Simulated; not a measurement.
# Bands by layer and vacuum level of bilayer T-CdBr2, part 4 of 4

Aim: the bands that angle-resolved photoemission would see on bilayer T-CdBr2, and the vacuum level. Spin–orbit coupling is left out of the bands unless a step names it.

DFT, LDA, plane-wave PAW, default files, scalar-relativistic.

So far, gap on the k-mesh (eV): step 2 (the crystal that the slab is cut from) 2.53.

## 5. Before relaxation

The unrelaxed cell shows how much of the result comes from relaxation.

File input.yaml:

```yaml
crystal:
  lattice:
    - [3.985, 0.0, 0.0]
    - [-1.9925, 3.451111234, 0.0]
    - [0.0, 0.0, 24.42075]
  atoms:
    - { symbol: Br, position: [0.333333333, 0.666666667, 0.692884125] }
    - { symbol: Cd, position: [0.666666667, 0.333333333, 0.628589417] }
    - { symbol: Br, position: [0.0, 0.0, 0.564294708] }
    - { symbol: Br, position: [0.666666667, 0.333333333, 0.435705292] }
    - { symbol: Cd, position: [0.333333333, 0.666666667, 0.371410583] }
    - { symbol: Br, position: [0.0, 0.0, 0.307115875] }
kpoints:
  mp_grid: { grid: [12, 12, 1] }
scf:
  occupations: { method: fermi_dirac, width: 0.02 }
  n_extra_bands: 11
hamiltonian:
  xc: lda
  pseudopotentials: { kind: paw }
output:
  forces: true
  write_potential: true
  volumetric_format: []
  efg: { contact_densities: true }
  dos:
    projected: true
    de: 0.05
    e_range: [-30, 12]
    method: { smearing: { sigma: 0.12, scheme: gaussian } }
  eigenstates:
    kpoints:
      - [0.33333333, 0.33333333, 0.0]
      - [0.31666667, 0.31666667, 0.0]
      - [0.3, 0.3, 0.0]
      - [0.28333333, 0.28333333, 0.0]
      - [0.26666667, 0.26666667, 0.0]
      - [0.25, 0.25, 0.0]
      # [... 40 more points ...]
      - [0.36666667, 0.26666667, 0.0]
      - [0.35, 0.3, 0.0]
    e_range: [-8.0, 6.0]
    unfold:
      supercell_matrix: [[1, 0, 0], [0, 1, 0], [0, 0, 1]]
      layers:
        axis: 3
        edges: [0.143321, 0.403558, 0.403658, 0.596342, 0.596442, 0.856679]
```

Command:

```bash
$ dft run input.yaml --threads 4 --pin off --max-ram 12288MiB --backend cpu --events-out ev --progress --plain --runs-dir out
```

Numbers of over 12 decimals in the logs are rounded to 6 here.

What it wrote:

```text
[...]
Crystal: 6 atoms, lattice volume = 335.851 Å³
Basis set: ecut = 420 eV, 6609 PW (Γ)
Bands: 45, of which v1, the nominal top of the filled ones, is band 34 counted from 1 (33 counted from 0)
Symmetry: 6 space group operations
[...]
k-points: 19 of 144 (time reversal used)
[...]
SCF iter   1: F=—  HF=-27015.978214 eV  |F-HF|=—  |Δ(HF+E_count)|=         —  Δρ=4.67e-3  dr2=5.38e-2  ethr=1.77e-3  ⟨swp⟩=12.5  Hψ=4918  notcnv=0  defer=8
[...]
SCF iter   7: F=-27015.965227 eV  HF=-27015.965227 eV  |F-HF|=1.09e-8  |Δ(HF+E_count)|=   1.75e-7  Δρ=3.83e-6  dr2=4.80e-8  ethr=1.47e-10  ⟨swp⟩=20.8  Hψ=7637  notcnv=0
SCF 1 converged in 7 iterations: F = -27015.965227 eV  dr2 = 4.80e-8
[...]
SCF converged after 7 iterations
Free energy (F): -27015.965227 eV
[...]
Internal energy: -27015.965227 eV  (E = F + TS)
E sigma→0 (E₀):  -27015.965227 eV
Fermi energy:    -0.114194 eV
[...]
--- Forces (eV/Å), atoms counted from 1 ---
  atom   1  Br    -0.00000000    -0.00000000    -0.36740940
  atom   2  Cd    -0.00000000    -0.00000000     0.00375169
  atom   3  Br     0.00000000     0.00000000     0.31357637
  atom   4  Br     0.00000000     0.00000000    -0.31335080
  atom   5  Cd     0.00000000     0.00000000    -0.00340604
  atom   6  Br    -0.00000000    -0.00000000     0.36674795
  max |Σ_I F_I| component: 9.02e-5 eV/Å
[...]
atom   1  Br V_zz =    -4.979958   η = 0.0000   by run symmetry: allowed
            electrostatic potential = -4901.274693 V   contact ρ = 291869.306497 e/Å³
  atom   2  Cd V_zz =    +0.675535   η = 0.0000   by run symmetry: allowed
            electrostatic potential = -7696.321629 V   contact ρ = 1031694.974297 e/Å³
  atom   3  Br V_zz =    -4.494671   η = 0.0000   by run symmetry: allowed
            electrostatic potential = -4901.254229 V   contact ρ = 291869.951902 e/Å³
  atom   4  Br V_zz =    -4.417246   η = 0.0000   by run symmetry: allowed
            electrostatic potential = -4901.257542 V   contact ρ = 291869.943669 e/Å³
  atom   5  Cd V_zz =    +0.661382   η = 0.0000   by run symmetry: allowed
            electrostatic potential = -7696.324243 V   contact ρ = 1031694.988386 e/Å³
  atom   6  Br V_zz =    -4.928544   η = 0.0000   by run symmetry: allowed
            electrostatic potential = -4901.275486 V   contact ρ = 291869.303299 e/Å³
--- Band table (eV; the first three rows and the last of 19) ---
  k-point 0: bands = [... 30 lower, -1.6167, -1.6167, -1.5502, -1.5502, 1.2738, 1.9309, 3.5340, 3.5845, ... 7 higher]
  k-point 1: bands = [... 30 lower, -1.7792, -1.7439, -1.6285, -1.5534, 1.5474, 2.0931, 3.8241, 3.8620, ... 7 higher]
  k-point 2: bands = [... 30 lower, -2.1881, -1.8139, -1.6622, -1.5674, 2.0974, 2.3850, 4.3584, 4.4348, ... 7 higher]
  k-point 18: bands = [... 30 lower, -2.2224, -2.0331, -2.0303, -1.8401, 2.6550, 2.6785, 5.4664, 5.6686, ... 7 higher]
```

It took 26 s on 4 threads of Arm Neoverse V1, shared host; peak memory 0.89 GiB.

Numbers from this step:

```
free energy                                                         : -27015.9652 eV
Fermi energy                                                        : -0.1142 eV
gap on the k-mesh                                                   : 2.824 eV
share of occupied states in no projected shell                      : 0.0081 of the occupied states in the window
ionisation potential, upper face                                    : 7.358 eV
upper vacuum level less the lowest empty level (Kohn–Sham affinity) : 4.534 eV
ionisation potential, lower face                                    : 7.358 eV
```

A(k,E), total over k along the path and E. Zero: valence-band maximum.

Values in eV⁻¹, 12 rows by 16 columns, each cell a mean:
```
0.0 0.0 0.1 0.1 0.5 1.8 1.5 1.7 1.7 1.0 1.2 1.8 1.9 0.8 0.1 0.0
1.8 1.6 1.4 1.5 0.7 0.1 0.4 0.2 0.2 0.9 0.5 0.1 0.1 0.1 1.0 1.8
0.2 0.2 0.2 0.3 1.2 1.6 1.1 1.4 1.7 1.2 1.4 1.8 1.8 1.9 0.8 0.2
0.0 0.0 0.0 0.0 0.0 0.2 0.9 0.5 0.1 0.0 0.0 0.0 0.1 0.0 0.0 0.0
0.0 0.0 0.0 0.0 0.1 0.1 0.1 0.1 0.1 0.0 0.0 0.0 0.0 0.0 0.0 0.0
0.2 0.3 0.6 0.7 0.9 1.6 2.9 2.3 1.6 1.2 0.9 0.9 0.8 0.5 0.3 0.2
3.7 3.5 4.0 5.1 6.1 7.2 6.0 6.6 6.8 5.7 3.9 3.6 3.4 3.3 3.8 3.6
2.9 3.6 3.5 3.9 2.5 0.6 0.4 0.5 1.4 2.7 3.3 3.7 3.6 3.7 3.6 3.1
2.9 2.3 1.5 0.5 0.8 1.1 1.0 1.1 0.9 0.6 1.5 2.0 1.8 1.9 2.0 2.6
1.6 1.8 1.8 1.7 1.3 1.0 0.9 1.0 1.1 1.5 1.8 1.8 1.8 1.8 2.0 1.6
0.0 0.0 0.0 0.0 0.0 0.0 0.0 0.0 0.0 0.0 0.0 0.1 0.1 0.1 0.1 0.0
0.0 0.0 0.0 0.0 0.0 0.0 0.0 0.0 0.0 0.0 0.0 0.2 0.3 0.2 0.1 0.0
```
Columns: k along the path (Å⁻¹) from 0 to 2.49; rows upwards: E (eV) from -6.26 to 6.03.

Peaks of A(k,E) at the labelled points: for each region the eleven nearest the zero at most, each over 6 % of that point's highest, and the highest may be left out; weight and spread sum the levels within three half widths or 0.3 eV, so near peaks share levels. Peaks of the spectral function, the first 40 of 83 rows:

```csv
point,weight on,E (eV),A (1/eV),weight near the peak,rms spread of levels (eV)
K,total,-3.5,12.55,2,0.005
K,total,-2.38,9.343,4,0.089
K,total,-2.28,14.48,4,0.089
K,total,-2.14,8.62,6,0.181
K,total,-1.92,13.37,3,0.102
K,total,-0.66,7.25,3,0.09
K,total,-0.48,13.55,4,0.135
K,total,-0.28,7.185,3,0.09
K,total,4.22,12.08,2,0.012
K,top,-3.5,3.919,0.637,0
K,top,-2.38,2.911,1.295,0.098
K,top,-2.28,3.948,1.295,0.098
K,top,-2.14,3.407,1.803,0.173
K,top,-1.92,3.468,0.948,0.108
K,top,-0.66,2.112,0.972,0.086
K,top,-0.48,4.604,1.21,0.125
K,top,-0.28,1.792,0.926,0.084
K,top,4.24,4.333,0.695,0.002
K,middle,-3.5,4.488,0.715,0.005
K,middle,-2.38,3.945,1.536,0.086
K,middle,-2.28,5.673,1.536,0.086
K,middle,-2.14,2.904,2.395,0.187
K,middle,-1.92,5.699,1.167,0.095
K,middle,-0.66,2.545,1.144,0.087
K,middle,-0.48,5.418,1.587,0.134
K,middle,-0.28,3.142,1.245,0.092
K,middle,4.22,3.681,0.609,0.012
Γ,total,-3.34,6.529,1,0
Γ,total,-3.02,6.383,1,0
Γ,total,-1.12,6.375,1,0
Γ,total,-0.48,24.27,5,0.03
Γ,total,-0.04,18.23,4,0.033
Γ,total,2.82,6.269,1,0
Γ,total,3.48,6.363,1,0
Γ,total,5.12,10.14,2,0.025
Γ,top,-3.34,2.059,0.314,0
Γ,top,-3.02,2.39,0.376,0
Γ,top,-1.12,1.981,0.312,0
Γ,top,-0.46,6.6,1.348,0.03
Γ,top,-0.06,5.582,1.159,0.033
```

From the valence-band maximum. The planar mean, electrostatic potential by z:

z (Å), planar mean, electrostatic potential (eV) and a bar from the least value:
```
      0.0       7.36 ##############################
      0.5       7.36 ##############################
      1.0       7.36 ##############################
      1.5       7.36 ##############################
      2.0       7.36 ##############################
      2.5       7.36 ##############################
      3.0       7.36 ##############################
      3.5       7.36 ##############################
      4.0       7.36 ##############################
      4.5       7.36 ##############################
      5.0       7.34 ##############################
      5.5       7.29 ##############################
      6.0       7.00 #############################
      6.5       5.67 ##########################
      7.0      -0.86 ############
      7.5      -6.01 
      8.0      -3.01 #######
      8.5      -1.06 ###########
      9.0      -2.67 #######
      9.5      -1.60 ##########
     10.0      -1.68 ##########
     10.5      -5.89 
     11.0      -3.13 ######
     11.5       4.65 ########################
     12.0       6.72 #############################
     12.5       6.60 ############################
     13.0       3.76 ######################
     13.5      -4.11 ####
     14.0      -5.57 #
     14.5      -1.10 ###########
     15.0      -1.90 #########
     15.5      -2.54 ########
     16.0      -0.80 ############
     16.5      -3.86 #####
     17.0      -5.76 #
     17.5       0.54 ###############
     18.0       6.01 ###########################
     18.5       7.08 #############################
     19.0       7.30 ##############################
     19.5       7.35 ##############################
     20.0       7.36 ##############################
     20.5       7.36 ##############################
     21.0       7.36 ##############################
     21.5       7.36 ##############################
     22.0       7.36 ##############################
     22.5       7.36 ##############################
     23.0       7.36 ##############################
     23.5       7.36 ##############################
     24.0       7.36 ##############################
```

Levels are drawn here with a half width of 0.05 eV, so heights of A(k,E) don't compare between steps with other widths.

Side by side:

```csv
quantity,this run,base run,difference
"ionisation potential, upper face (eV)",7.3584,7.1219,0.236
upper vacuum level less the lowest empty level (Kohn–Sham affinity) (eV),4.5344,4.1151,0.419
gap on the k-mesh (eV),2.8240,3.0068,-0.183
```

The two runs differ clearly in the upper vacuum level less the lowest empty level (Kohn–Sham affinity): 4.53 eV against 4.12 eV.

## 6. Constant-energy maps

Analysers record intensity over the zone at fixed energy, so the same weights are taken on a square grid of wave vectors.

File input.yaml:

```yaml
crystal:
  lattice:
    - [3.8430110155, 0.0, 0.0]
    - [-1.9215055077, 3.3281451664, 0.0]
    - [0.0, 0.0, 24.42075]
  atoms:
    - { symbol: Br, position: [0.3333333333, 0.6666666667, 0.6850230705] }
    - { symbol: Cd, position: [0.6666666667, 0.3333333333, 0.6208770774] }
    - { symbol: Br, position: [0.0, 0.0, 0.5569242218] }
    - { symbol: Br, position: [0.6666666667, 0.3333333333, 0.4430390501] }
    - { symbol: Cd, position: [0.3333333333, 0.6666666667, 0.3791496924] }
    - { symbol: Br, position: [0.0, 0.0, 0.3149868878] }
kpoints:
  mp_grid: { grid: [12, 12, 1] }
scf:
  occupations: { method: fermi_dirac, width: 0.02 }
  n_extra_bands: 10
hamiltonian:
  xc: lda
  pseudopotentials: { kind: paw }
output:
  forces: true
  write_potential: true
  volumetric_format: []
  eigenstates:
    kpoints:
      - [0.309465, -0.2527534, 0.0]
      - [0.3957819, -0.2959118, 0.0]
      - [0.4820987, -0.3390702, 0.0]
      - [-0.4315844, -0.3822287, 0.0]
      - [-0.3452675, -0.4253871, 0.0]
      - [-0.2589506, -0.4685455, 0.0]
      # [... 74 more points ...]
      - [-0.0863169, 0.0431584, 0.0]
      - [0.0, 0.0, 0.0]
    e_range: [-3.0, 1.5]
    unfold:
      supercell_matrix: [[1, 0, 0], [0, 1, 0], [0, 0, 1]]
      layers:
        axis: 3
        edges: [0.151192, 0.411094, 0.411194, 0.5888, 0.5889, 0.848818]
```

What it wrote:

```text
[...]
Crystal: 6 atoms, lattice volume = 312.344 Å³
Basis set: ecut = 420 eV, 6093 PW (Γ)
Bands: 44, of which v1, the nominal top of the filled ones, is band 34 counted from 1 (33 counted from 0)
Symmetry: 6 space group operations
[...]
k-points: 19 of 144 (time reversal used)
[...]
SCF iter   1: F=—  HF=-27016.017401 eV  |F-HF|=—  |Δ(HF+E_count)|=         —  Δρ=4.78e-3  dr2=4.74e-2  ethr=1.77e-3  ⟨swp⟩=12.1  Hψ=4746  notcnv=0  defer=3
[...]
SCF iter   7: F=-27016.006109 eV  HF=-27016.006109 eV  |F-HF|=4.07e-10  |Δ(HF+E_count)|=   8.09e-8  Δρ=4.30e-6  dr2=5.97e-8  ethr=1.47e-10  ⟨swp⟩=19.0  Hψ=7551  notcnv=0
SCF 1 converged in 7 iterations: F = -27016.006109 eV  dr2 = 5.97e-8
[...]
SCF converged after 7 iterations
Free energy (F): -27016.006109 eV
[...]
Internal energy: -27016.006109 eV  (E = F + TS)
E sigma→0 (E₀):  -27016.006109 eV
Fermi energy:    0.622698 eV
[...]
--- Forces (eV/Å), atoms counted from 1 ---
  atom   1  Br    -0.00000000     0.00000000     0.08098559
  atom   2  Cd    -0.00000000     0.00000000     0.05090107
  atom   3  Br     0.00000000    -0.00000000     0.01645077
  atom   4  Br     0.00000000    -0.00000000    -0.01406373
  atom   5  Cd     0.00000000    -0.00000000    -0.05350823
  atom   6  Br     0.00000000     0.00000000    -0.08077190
  max |Σ_I F_I| component: 6.44e-6 eV/Å
--- Band table (eV; the first three rows and the last of 19) ---
  k-point 0: bands = [... 30 lower, -1.0199, -1.0199, -0.8995, -0.8995, 2.1073, 2.9500, 4.2238, 4.2336, ... 6 higher]
  k-point 1: bands = [... 30 lower, -1.2119, -1.1438, -1.0469, -0.9106, 2.4250, 3.1187, 4.5303, 4.5689, ... 6 higher]
  k-point 2: bands = [... 30 lower, -1.7005, -1.2023, -1.1116, -0.9383, 3.0466, 3.3831, 5.1031, 5.1696, ... 6 higher]
  k-point 18: bands = [... 30 lower, -1.9033, -1.6055, -1.5830, -1.2739, 3.4354, 3.4914, 5.9681, 6.2081, ... 6 higher]
```

Run time: 36 s. Hardware: 4 threads; peak memory 0.88 GiB; 2.4 min of CPU time.

Numbers from this step:

| Property | Result |
| --- | --- |
| free energy | -27016.0061 eV |
| Fermi energy | 0.6227 eV |
| gap on the k-mesh | 3.007 eV |
| ionisation potential, upper face | 7.122 eV |
| upper vacuum level less the lowest empty level (Kohn–Sham affinity) | 4.115 eV |
| ionisation potential, lower face | 7.122 eV |

A(k, E = -0.30 eV), top over kx and ky. Zero: valence-band maximum; centre [0, 0, 0]; axes [1, 0, 0], [0, 1, 0].

Ten even steps from '0' (0.45 eV⁻¹) to '9' (2.15 eV⁻¹):
```
35443548784534453
00431246664213400
31431357675313413
65545537773554556
47774104840147774
38666403830466683
54576734643767545
23524369996342532
11510249494201511
23524369996342532
54576734643767545
38666403830466683
47774104840147774
65545537773554556
31431357675313413
00431246664213400
35443548784534453
```
Columns: kx (Å⁻¹) from -1.13 to 1.13; rows upwards: ky (Å⁻¹) from -1.13 to 1.13.

A(k, E = -0.80 eV), top over kx and ky. Zero: valence-band maximum; centre [0, 0, 0]; axes [1, 0, 0], [0, 1, 0].

Values in eV⁻¹, 12 rows by 16 columns, each cell a mean:
```
1.03 1.38 1.28 1.38 1.48 1.39 1.00 0.68 0.68 1.00 1.39 1.48 1.38 1.28 1.38 1.03
1.35 1.35 1.38 1.46 1.46 1.37 0.95 0.52 0.52 0.95 1.37 1.46 1.46 1.38 1.35 1.35
0.93 1.03 1.12 1.22 1.39 1.38 1.16 0.95 0.95 1.16 1.38 1.39 1.22 1.12 1.03 0.93
1.27 0.62 0.42 0.67 1.20 1.33 1.34 0.96 0.96 1.34 1.33 1.20 0.67 0.42 0.62 1.27
1.33 1.10 0.79 0.78 1.02 0.98 1.26 1.45 1.45 1.26 0.98 1.02 0.78 0.79 1.10 1.33
1.43 1.49 1.29 1.31 1.48 1.30 1.79 1.86 1.86 1.79 1.30 1.48 1.31 1.29 1.49 1.43
1.43 1.49 1.29 1.31 1.48 1.30 1.79 1.86 1.86 1.79 1.30 1.48 1.31 1.29 1.49 1.43
1.33 1.10 0.79 0.78 1.02 0.98 1.26 1.45 1.45 1.26 0.98 1.02 0.78 0.79 1.10 1.33
1.27 0.62 0.42 0.67 1.20 1.33 1.34 0.96 0.96 1.34 1.33 1.20 0.67 0.42 0.62 1.27
0.93 1.03 1.12 1.22 1.39 1.38 1.16 0.95 0.95 1.16 1.38 1.39 1.22 1.12 1.03 0.93
1.35 1.35 1.38 1.46 1.46 1.37 0.95 0.52 0.52 0.95 1.37 1.46 1.46 1.38 1.35 1.35
1.03 1.38 1.28 1.38 1.48 1.39 1.00 0.68 0.68 1.00 1.39 1.48 1.38 1.28 1.38 1.03
```
Columns: kx (Å⁻¹) from -1.13 to 1.13; rows upwards: ky (Å⁻¹) from -1.13 to 1.13.

Levels are drawn here with a half width of 0.1 eV, so heights of A(k,E) don't compare between steps with other widths.

In the map at -0.30 eV the intensity peaks 0.14 Å⁻¹ from the map's centre (the map runs past the first zone), and 93 % of the points pass 30 % of that peak; the grid step of 0.14 Å⁻¹ is coarse against sharp contours.

## 7. What came out

```
ionisation potential          : 7.12 eV
electron affinity (Kohn–Sham) : 4.12 eV
```

The valence top of bilayer T-CdBr2 lies 7.12 eV below the vacuum and the lowest empty level 4.12 eV. The gap on the path is direct at Γ. The scalar-relativistic gap is 0.48 eV wider than in the crystal as given, the usual direction, since the bands that disperse along the stacking narrow in few sheets; relaxation of the sheet may add to it. At 21.2 eV the valence spectrum has its highest listed peaks within 10.8 eV at 0.5 eV (Br 4p), 1.7 eV (Br 4p), 3.8 eV (Br 4p) and 6.9 eV (Cd 4d). At 1486.7 eV the valence spectrum has its highest listed peak within 13 eV at 6.9 eV (Cd 4d). The shell named is the one with most of the intensity, cross sections included, not always the one with most states there. In the main run, from 1486.7 eV towards hard X-rays the Br 4s share grows by 33 points, as its cross section falls more slowly with photon energy than those of the shells it gains on. With the starting cell and positions, the ionisation potential moves from 7.12 to 7.36 eV. Semilocal functionals put filled localised shells such as Cd 4d too near the top of the filled states. The slab is slightly polar and has no dipole correction: the values for both faces are one reading in the middle of a sloping vacuum, and the faces differ by about 0.02 eV. Spin–orbit coupling is left out, which matters for the heavy atoms here. The affinity uses the Kohn–Sham gap, which is too small, so the true affinity is lower and the true ionisation potential usually higher.

[Logs are printed without paths, hosts, clocks, repeated set-up lines and the standing remarks that a program may print on its own settings, such as how far it seeks lower states.]

[Hosts, paths, dates, database ids (printed as entryN), source tags and the programs' standing remarks are cut or masked in the printed files.]

[Maps of the electrostatic potential energy from the program leave out the sawtooth potential of an applied field or a dipole correction, so their vacuum need not be flat; work functions include it.]
